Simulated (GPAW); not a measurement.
# Core-hole calculation of the O K edge in YBrO (P4/nmm), part 2 of 3

Aim: the near-edge shape at the O K edge of YBrO (P4/nmm), and what the core hole does to it.

GPAW 26.7.0; X-ray absorption from dipole matrix elements to empty bands, plane-wave PAW LDA.

So far. Step 2 (The field without a hole): The mesh shows a gap of 4.28 eV, so the hole is first treated in a charged cell, without the excited electron. Step 3 (Spectrum without a core hole, O atom 5): Main maxima below 24 eV (height): 3.2 eV (2.46), 9.3 eV (1.19) and 15.5 eV (0.93). A K edge sees empty p states; the first features are O p mixed into the empty d states of the Y neighbours, and the broad ones above probably into the cations' higher empty bands.

**5. Spectrum with FCH, O atom 5**

The holes are 7.7 Å apart. In GPAW the data set carries the hole's charge, so charge=0 means a charged cell and charge=-1 a neutral one. The excited electron is left out and a uniform background balances the charge. After the field has converged, empty bands are computed with the density fixed and the dipole matrix elements are summed.

xas.py reads:

```python
import numpy as np
from ase import Atoms
from ase.parallel import parprint, paropen
from gpaw import GPAW, PW, FermiDirac, Mixer, MixerDif, setup_paths
from gpaw.test import gen
setup_paths.insert(0, '.')
gen('O', name='fch1s', xcname='LDA', corehole=(1, 0, 1), write_xml=True)
from gpaw.mpi import world
world.barrier()

atoms = Atoms('Y8Br8O8',
    cell=[[0, 7.68173412, 0],
     [-7.68173412, 0, 0],
     [3.84086706, 3.84086706, 8.64318404]],
    scaled_positions=[[0.56509312, 0.18490687, 0.86981375],
     [0.56509312, 0.68490688, 0.86981375],
     [0.06509313, 0.18490687, 0.86981375],
     [0.06509313, 0.68490688, 0.86981375],
     [0.18490687, 0.06509313, 0.13018625],
     [0.18490687, 0.56509312, 0.13018625],
     [0.68490688, 0.06509313, 0.13018625],
     [0.68490688, 0.56509312, 0.13018625],
     [0.83938862, 0.91061138, 0.32122277],
     [0.83938862, 0.41061138, 0.32122277],
     [0.33938862, 0.91061138, 0.32122277],
     [0.33938862, 0.41061138, 0.32122277],
     [0.91061138, 0.33938862, 0.67877723],
     [0.91061138, 0.83938861, 0.67877723],
     [0.41061138, 0.33938862, 0.67877723],
     [0.41061138, 0.83938861, 0.67877723],
     [0.25, 0.75, 0],
     [0.25, 0.25, 0],
     [0.75, 0.75, 0],
     [0.75, 0.25, 0],
     [0, 0, 0],
     [0, 0.5, 0],
     [0.5, 0, 0],
     [0.5, 0.5, 0]],
    pbc=True)
atoms.calc = calc = GPAW(legacy_gpaw=True, mode=PW(500, force_complex_dtype=True), xc='LDA', setups={16: 'fch1s'},
    kpts={'size': (2, 2, 2), 'gamma': True}, occupations=FermiDirac(0.02),
    charge=0, mixer=Mixer(0.1, 5, 50), maxiter=150,
    convergence={'density': 0.0001, 'eigenstates': 1e-6}, txt='scf.txt')
energy = atoms.get_potential_energy() + calc.get_reference_energy()
ef = calc.get_fermi_level()
out = dict(energy=energy, fermi=ef, forces=atoms.get_forces().tolist())
parprint(f'all-electron energy {energy:.4f} eV, Fermi level {ef:.4f} eV')
ev = np.array([[calc.get_eigenvalues(k, s) for k in range(len(calc.get_ibz_k_points()))] for s in range(calc.get_number_of_spins())])
out['homo'], out['lumo'], out['counts'] = ev[ev < ef].max(), ev[ev > ef].min(), sorted(set((ev < ef).sum((0, 2)).tolist()))
out['filled'] = (ev[:, 0] < ef).sum(1).tolist()

from ase.units import Ha
from gpaw.xas import dipole_matrix_elements
nb = int(calc.get_number_of_electrons() / 2) + 345
top, nb = nb, nb + 8 + nb // 12
nscf = calc.fixed_density(kpts={'size': (2, 2, 2), 'gamma': True}, nbands=nb,
    convergence={'bands': top, 'eigenstates': 1e-5}, maxiter=60, txt='nscf.txt')
cell = atoms.cell.array
ops = [cell.T @ U.T @ np.linalg.inv(cell.T) for U in nscf.wfs.kd.symmetry.op_scc]
filled = [96]  # bands filled in the ground state, by spin
E = np.arange(-6, 34, 0.1)
fwhm = np.interp(E, [4, 25], [0.9, 3.5])
Y, X, zero, highest = 0, 0, 1e9, 1e9
for spin in range(nscf.get_number_of_spins()):
    wfs = nscf.wfs
    A = dipole_matrix_elements(wfs.setups[16])
    eps = np.zeros((wfs.kd.nibzkpts, nb))
    d = np.zeros((3, A.shape[1], wfs.kd.nibzkpts, nb), complex)
    for kpt in wfs.kpt_u:
        if kpt.s == spin and 16 in kpt.P_ani:
            eps[kpt.k] = kpt.eps_n * Ha
            d[:, :, kpt.k] = (kpt.weight * wfs.nspins / 2) ** 0.5 * np.inner(A, kpt.P_ani[16])
    world.sum(eps)
    world.sum(d)
    T = np.einsum('amkn,bmkn->abkn', d, d.conj()).real
    T = sum(np.einsum('ai,ijkn,bj->abkn', R, T, R) for R in ops) / len(ops)
    empty = np.ones_like(eps, bool) & (np.arange(nb) >= filled[spin])
    zero, highest = min(zero, eps[empty].min()), min(highest, eps[:, top - 1].min())
    lines = [(eps, T, empty)] if spin == 0 else lines + [(eps, T, empty)]
for eps, T, empty in lines:
    f = np.einsum('aakn->akn', T).reshape(3, -1)
    x = eps.ravel() - zero
    w = np.interp(x, E, fwhm) / 2.35482
    g = np.exp(-0.5 * ((E[:, None] - x) / w) ** 2) / (w * (2 * np.pi) ** 0.5)
    Y = Y + (f * empty.ravel()) @ g.T
    X = X + (f * ~empty.ravel()) @ g.T
out.update(E=E.round(2).tolist(), xas=Y.tolist(), xes=X.tolist(), zero=zero, valid=highest - zero, nk=len(eps), nb=nb)
for i in range(0, len(E), 10):
    parprint(f'{E[i]:7.2f}', *(f'{v:10.3e}' for v in Y[:, i]))
import json
with paropen('out.json', 'w') as f:
    json.dump(out, f)
```

Launch:

```console
$ OMP_NUM_THREADS=1 mpirun -n 4 gpaw python xas.py
```

Numbers of over 12 decimals in the logs are rounded to 6 here.

The program printed:

```text
Input parameters:
  convergence: {density: 0.0001,
                eigenstates: 1e-06}
  kpts: {gamma: True,
         size: (2, 2, 2)}
  maxiter: 150
  mixer: {backend: pulay,
          beta: 0.1,
          method: separate,
          nmaxold: 5,
          weight: 50}
  mode: {ecut: 500.0,
         force_complex_dtype: True,
         name: pw}
  occupations: {fixmagmom: False,
                name: fermi-dirac,
                width: 0.02}
  setups: {16: fch1s}

Initialize ...

[... PAW data sets ...]

Reference energy: -1318076.044313  # eV

Spin-paired calculation

[... convergence settings ...]
Symmetries present (total): 2
  [... symmetry matrices ...]

8 k-points: 2 x 2 x 2 Monkhorst-Pack grid + [1/4,1/4,1/4]
6 k-points in the irreducible part of the Brillouin zone
       k-points in crystal coordinates                weights
   0:     0.00000000    0.00000000    0.00000000          1/8
   1:     0.00000000    0.00000000    0.50000000          1/8
   2:     0.50000000    0.00000000    0.00000000          2/8
   3:     0.50000000    0.00000000    0.50000000          2/8
   4:     0.50000000    0.50000000    0.00000000          1/8
   5:     0.50000000    0.50000000    0.50000000          1/8

Wave functions: Plane wave expansion
  Cutoff energy: 500.000 eV
  Number of coefficients (min, max): 12935, 12964
  Pulay-stress correction: 0.000000 eV/Ang^3 (de/decut=0.000000)
  Using FFTW library
  Wavefunction extrapolation:
    Improved wavefunction reuse through dual PAW basis

Occupation numbers: Fermi-Dirac:
  width: 0.0200  # eV

Eigensolver
   Davidson(niter=2)

Densities:
  Coarse grid: 54*54*54 grid
  Fine grid: 108*108*108 grid
  Total Charge: 1.000000

Density mixing:
  Method: separate
  Backend: pulay
  Linear mixing parameter: 0.1
  old densities: 5
  Width of damping distribution: 1.1
  Damping of long wavelength oscillations: 50

[... Hamiltonian set-up ...]
Number of atoms: 24
Number of atomic orbitals: 168
Number of bands in calculation: 120
Number of valence electrons: 192
Bands to converge: occupied

... initialized

Initializing position-dependent things.

Density initialized from atomic densities
Creating initial wave functions:
  120 bands from LCAO basis set

                     Y         Y
                  Br       Br
                   Y        Y
               Br        Br

            Br       Br

         Br        Br
               Y         Y
           O        O
             YO        YO
        O         O
            O        O

Atomic positions and initial magnetic moments

Positions:
   0 Y      1.920434    7.681734    7.517960    ( 0.0000,  0.0000,  0.0000)
   1 Y     -1.920434    7.681734    7.517960    ( 0.0000,  0.0000,  0.0000)
   2 Y      1.920434    3.840867    7.517960    ( 0.0000,  0.0000,  0.0000)
   3 Y     -1.920434    3.840867    7.517960    ( 0.0000,  0.0000,  0.0000)
   4 Y     -0.000000    1.920433    1.125224    ( 0.0000,  0.0000,  0.0000)
   5 Y     -3.840867    1.920433    1.125224    ( 0.0000,  0.0000,  0.0000)
   6 Y     -0.000000    5.761301    1.125224    ( 0.0000,  0.0000,  0.0000)
[...]
21 O     -3.840867    0.000000    0.000000    ( 0.0000,  0.0000,  0.0000)
  22 O      0.000000    3.840867    0.000000    ( 0.0000,  0.0000,  0.0000)
  23 O     -3.840867    3.840867    0.000000    ( 0.0000,  0.0000,  0.0000)

Unit cell:
           periodic     x           y           z      points  spacing
  1. axis:    yes    0.000000    7.681734    0.000000    54     0.1300
  2. axis:    yes   -7.681734    0.000000    0.000000    54     0.1300
  3. axis:    yes    3.840867    3.840867    8.643184    54     0.1601

  Lengths:   7.681734   7.681734  10.208288
  Angles:  112.101583  67.898417  90.000000

Effective grid spacing dv^(1/3) = 0.1480

iter:   1  -231.903063
iter:   2  -213.434614   -0.66  -1.02
iter:   3  -199.644811   -0.21  -1.14
iter:   4  -198.836955   -1.24  -1.34
iter:   5  -198.456956   -1.54  -1.45
iter:   6  -198.825591   -0.97  -1.73
iter:   7  -198.116664   -1.88  -1.84
iter:   8  -198.076072   -2.60  -2.20
iter:   9  -198.080354c  -3.43  -2.54
iter:  10  -198.071100c  -3.02  -2.67
iter:  11  -198.070883c  -4.43  -3.24
iter:  12  -198.070706c  -5.48  -3.28
iter:  13  -198.070808c  -5.58  -3.36
iter:  14  -198.070679c  -5.10  -3.64
iter:  15  -198.070679c  -6.40c -4.00c

Converged after 15 iterations.

Dipole moment: (7.485483, -8.429364, -0.000000) |e|*Ang

Energy contributions relative to reference atoms: (reference = -1318076.044313)

Kinetic:        +80.386111
Potential:     -115.819898
External:        +0.000000
XC:            -160.613316
Entropy (-ST):   -0.000000
Local:           -2.023576
SIC:             +0.000000
--------------------------
Free energy:   -198.070679
Extrapolated:  -198.070679

Showing only first 2 kpts
 Kpt  Band  Eigenvalues  Occupancy
  0    94      3.12754    2.00000
  0    95      3.24727    2.00000
  0    96      7.40697    0.00000
  0    97      7.48655    0.00000

  1    94      2.99928    2.00000
  1    95      2.99929    2.00000
  1    96      7.57048    0.00000
[...]
Fermi level: 4.87758

Gap: 4.160 eV
Transition (v -> c):
  (s=0, k=0, n=95, [0.00, 0.00, 0.00]) -> (s=0, k=0, n=96, [0.00, 0.00, 0.00])
No difference between direct/indirect transitions

Forces in eV/Ang:
  0 Y     0.00000    0.18635    0.25252
  1 Y    -0.00002    2.07271   -0.56121
  2 Y    -0.00000   -0.18635    0.25252
  3 Y     0.00002   -2.07271   -0.56121
  4 Y    -2.07271    0.00002    0.56121
  5 Y     2.07271   -0.00002    0.56121
  6 Y    -0.18635   -0.00000   -0.25252
[...]
21 O    -0.67412    0.67412   -0.00000
 22 O     0.67412   -0.67412    0.00000
 23 O    -0.67413   -0.67413    0.00000
Scalar-relativistic atomic LDA calculation for O (Oxygen, Z=8)
Core hole in 1s state (1s occupation: 1.0)
300 radial gridpoints.
|------------------------------------------------|
|------------------------------------------------|
[... the atom generator's iteration count ...]

Energy contributions:
-------------------------
Kinetic:      +54.046737
XC:            -5.876031
Potential:   -102.458324
-------------------------
Total:        -54.287618

state      eigenvalue         ekin         rmax
-----------------------------------------------
1s^1.0 :   -21.731873    30.611423        0.127
2s^2.0 :    -1.594915     4.066245        0.801
2p^4.0 :    -1.067100     3.825706        0.682
-----------------------------------------------
(units: Bohr and Hartree)

Generating PAW setup
Kinetic energy of the core from tauc = 30.636371
Cutoffs:
rc(s)=1.300
rc(p)=1.130
rc(d)=1.170
rc(vbar)=1.300
rc(comp)=1.260
rc(nct)=1.300

Kinetic energy of the core states: 30.611423
Charge: 1.0
Core electrons: 1.0
Valence electrons: 6.0
Pseudo-core charge: 0.000198
Shape function alpha=6.299
Pseudo-electron charge 5.280306
state    eigenvalue         norm
--------------------------------
2s(2) :    -1.594915     1.065643
*s    :    -0.594915
2p(4) :    -1.067100     0.787205
*p    :    -0.067100
*d    :     0.000000
--------------------------------

Diagonalizing with gridspacing h=0.050

state   all-electron     PAW
-------------------------------
2s:      -1.594915    -1.596334
2p:      -1.067100    -1.073375
*d:                   -0.060686
*f:                   -0.013559
-------------------------------
<dir> UserWarning: Initial realspace grid (40,40,54) inconsistent with symmetries.
  warnings.warn(
<dir> UserWarning: Using symmetrized grid: (54,54,54).

  warnings.warn('Using symmetrized grid: ({},{},{}).\n'.format(*N_c))
<dir> UserWarning: Initial realspace grid (40,40,54) inconsistent with symmetries.
  warnings.warn(
<dir> UserWarning: Initial realspace grid (40,40,54) inconsistent with symmetries.
  warnings.warn(
<dir> UserWarning: Initial realspace grid (40,40,54) inconsistent with symmetries.
  warnings.warn(
<dir> UserWarning: Using symmetrized grid: (54,54,54).

  warnings.warn('Using symmetrized grid: ({},{},{}).\n'.format(*N_c))
<dir> UserWarning: Using symmetrized grid: (54,54,54).

  warnings.warn('Using symmetrized grid: ({},{},{}).\n'.format(*N_c))
<dir> UserWarning: Using symmetrized grid: (54,54,54).

  warnings.warn('Using symmetrized grid: ({},{},{}).\n'.format(*N_c))
all-electron energy -1318274.1150 eV, Fermi level 4.8776 eV
[...]
31.00  7.373e-05  7.373e-05  4.839e-05
  32.00  7.477e-05  7.477e-05  5.058e-05
  33.00  7.164e-05  7.164e-05  5.504e-05
```

The job ended after 13 min (4 MPI ranks of Arm Neoverse V2, shared host; peak memory 0.86 GiB).

The O K spectrum, O atom 5, full core hole (charged cell) (energy from the lowest empty level; intensity scaled to a mean of 1 over the first 20 eV; polarised curves are means over the symmetry-equivalent atoms):

```
E (eV)  isotropic  ε ⊥ c  ε ∥ c
  -2.0       0.00   0.00   0.00
  -1.0       0.01   0.00   0.01
   0.0       0.89   0.60   1.49
   1.0       1.65   1.80   1.36
   2.0       2.18   2.12   2.30
   3.0       2.07   1.65   2.91
   4.0       0.69   0.73   0.61
   5.0       0.64   0.74   0.44
   6.0       0.62   0.64   0.57
   7.0       0.78   0.86   0.62
   8.0       1.18   1.41   0.74
   9.0       1.20   1.34   0.91
  10.0       1.02   1.13   0.79
  11.0       0.77   0.80   0.70
  12.0       0.68   0.72   0.58
  13.0       0.85   0.91   0.72
  14.0       0.91   0.96   0.80
  15.0       0.85   0.86   0.84
  16.0       0.86   0.82   0.95
  17.0       0.73   0.67   0.85
  18.0       0.60   0.55   0.70
  19.0       0.60   0.55   0.71
  20.0       0.66   0.60   0.80
  21.0       0.69   0.61   0.85
  22.0       0.68   0.60   0.83
  23.0       0.68   0.61   0.82
  24.0       0.71   0.64   0.85
  25.0       0.73   0.65   0.89
  26.0       0.74   0.67   0.89
  27.0       0.79   0.74   0.88
  28.0       0.87   0.86   0.88
  29.0       0.93   0.96   0.86
  30.0       0.96   1.04   0.78
  31.0       0.98   1.11   0.73
  32.0       1.00   1.12   0.76
```

Main maxima below 24 eV (height): 2.5 eV (3.01), 5.4 eV (0.75), 8.4 eV (1.24) and 13.7 eV (0.92). 

The hole costs E(hole) − E(ground) = 528.59 eV, and the lowest empty level of the hole cell on the spectrum's mesh lies at 7.41 eV, which puts the zero at 536.00 eV. One term is added: -8.83 eV, since the hole is spin-paired here and a spin-polarised one costs that much less in the free atom (computed apart). The photon energy is then 527.17 eV. The functional and the charged cell's background leave an error in such absolute values: in the free atom LDA prices this hole 4.1 eV below PBE (computed apart), and PBE is itself good to a few eV.

**6. Reference energy of the supercell**

The cell and mesh change for the next run, so it gets a reference energy of its own.

scf.py reads:

```python
import numpy as np
from ase import Atoms
from ase.parallel import parprint, paropen
from gpaw import GPAW, PW, FermiDirac, Mixer, MixerDif, setup_paths
from gpaw.test import gen
setup_paths.insert(0, '.')
gen('O', name='nch1s', xcname='LDA', corehole=(1, 0, 0), write_xml=True)
from gpaw.mpi import world
world.barrier()

atoms = Atoms('Y4Br4O4',
    cell=[[-3.84086706, 3.84086706, 0],
     [-3.84086706, -3.84086706, 0],
     [3.84086706, 0, 8.64318404]],
    scaled_positions=[[0.18490687, 0.18490687, 0.86981375],
     [0.68490688, 0.68490688, 0.86981375],
     [0.31509312, 0.81509312, 0.13018625],
     [0.81509312, 0.31509312, 0.13018625],
     [0.91061138, 0.91061138, 0.32122277],
     [0.41061138, 0.41061138, 0.32122277],
     [0.58938861, 0.08938862, 0.67877723],
     [0.08938862, 0.58938861, 0.67877723],
     [0, 0.5, 0],
     [0.5, 0, 0],
     [0, 0, 0],
     [0.5, 0.5, 0]],
    pbc=True)
atoms.calc = calc = GPAW(legacy_gpaw=True, mode=PW(500, force_complex_dtype=True), xc='LDA', setups={8: 'nch1s'},
    kpts={'size': (3, 3, 3), 'gamma': True}, occupations=FermiDirac(0.02),
    charge=0, mixer=Mixer(0.1, 5, 50), maxiter=150,
    convergence={'density': 0.0001, 'eigenstates': 1e-6}, txt='scf.txt')
energy = atoms.get_potential_energy() + calc.get_reference_energy()
ef = calc.get_fermi_level()
out = dict(energy=energy, fermi=ef, forces=atoms.get_forces().tolist())
parprint(f'all-electron energy {energy:.4f} eV, Fermi level {ef:.4f} eV')
ev = np.array([[calc.get_eigenvalues(k, s) for k in range(len(calc.get_ibz_k_points()))] for s in range(calc.get_number_of_spins())])
out['homo'], out['lumo'], out['counts'] = ev[ev < ef].max(), ev[ev > ef].min(), sorted(set((ev < ef).sum((0, 2)).tolist()))
out['filled'] = (ev[:, 0] < ef).sum(1).tolist()
import json
with paropen('out.json', 'w') as f:
    json.dump(out, f)
```

Launch:

```console
$ OMP_NUM_THREADS=1 mpirun -n 4 gpaw python scf.py
```

The program printed:

```text
Input parameters:
  convergence: {density: 0.0001,
                eigenstates: 1e-06}
  kpts: {gamma: True,
         size: (3, 3, 3)}
  maxiter: 150
  mixer: {backend: pulay,
          beta: 0.1,
          method: separate,
          nmaxold: 5,
          weight: 50}
  mode: {ecut: 500.0,
         force_complex_dtype: True,
         name: pw}
  occupations: {fixmagmom: False,
                name: fermi-dirac,
[...]
warnings.warn(
<dir> UserWarning: Using symmetrized grid: (49,49,49).

  warnings.warn('Using symmetrized grid: ({},{},{}).\n'.format(*N_c))
<dir> UserWarning: Using symmetrized grid: (49,49,49).

  warnings.warn('Using symmetrized grid: ({},{},{}).\n'.format(*N_c))
<dir> UserWarning: Using symmetrized grid: (49,49,49).

  warnings.warn('Using symmetrized grid: ({},{},{}).\n'.format(*N_c))
all-electron energy -659401.3857 eV, Fermi level 5.2560 eV
[key lines of the parts left out:]
Converged after 16 iterations.
Dipole moment: (0.000001, 0.000000, -0.000000) |e|*Ang
Free energy:    -88.030183
Fermi level: 5.25597
```

Run time: 47 s. Hardware: 4 MPI ranks; peak memory 0.41 GiB; 3.1 min of CPU time.

Reference energy: -659401.386 eV with the cores included.

[end of part 2 of 3]

[Banner, clock and machine lines of the logs are left out without a mark of their own.]

[Logs are printed without paths, hosts, clocks, repeated set-up lines and the standing remarks that a program may print on its own settings, such as how far it seeks lower states.]

[Hosts, paths, dates, database ids (printed as entryN), source tags and the programs' standing remarks are cut or masked in the printed files.]

[Lists of maxima count a maximum above −3 eV only where it reaches 4 % of the highest in the window and stands out from its surroundings by 2 % of it (1.5 % where it reaches 55 %); shoulders and weaker maxima are passed over, and of the rest the first, up to two pre-edge ones and the few strongest are named.]
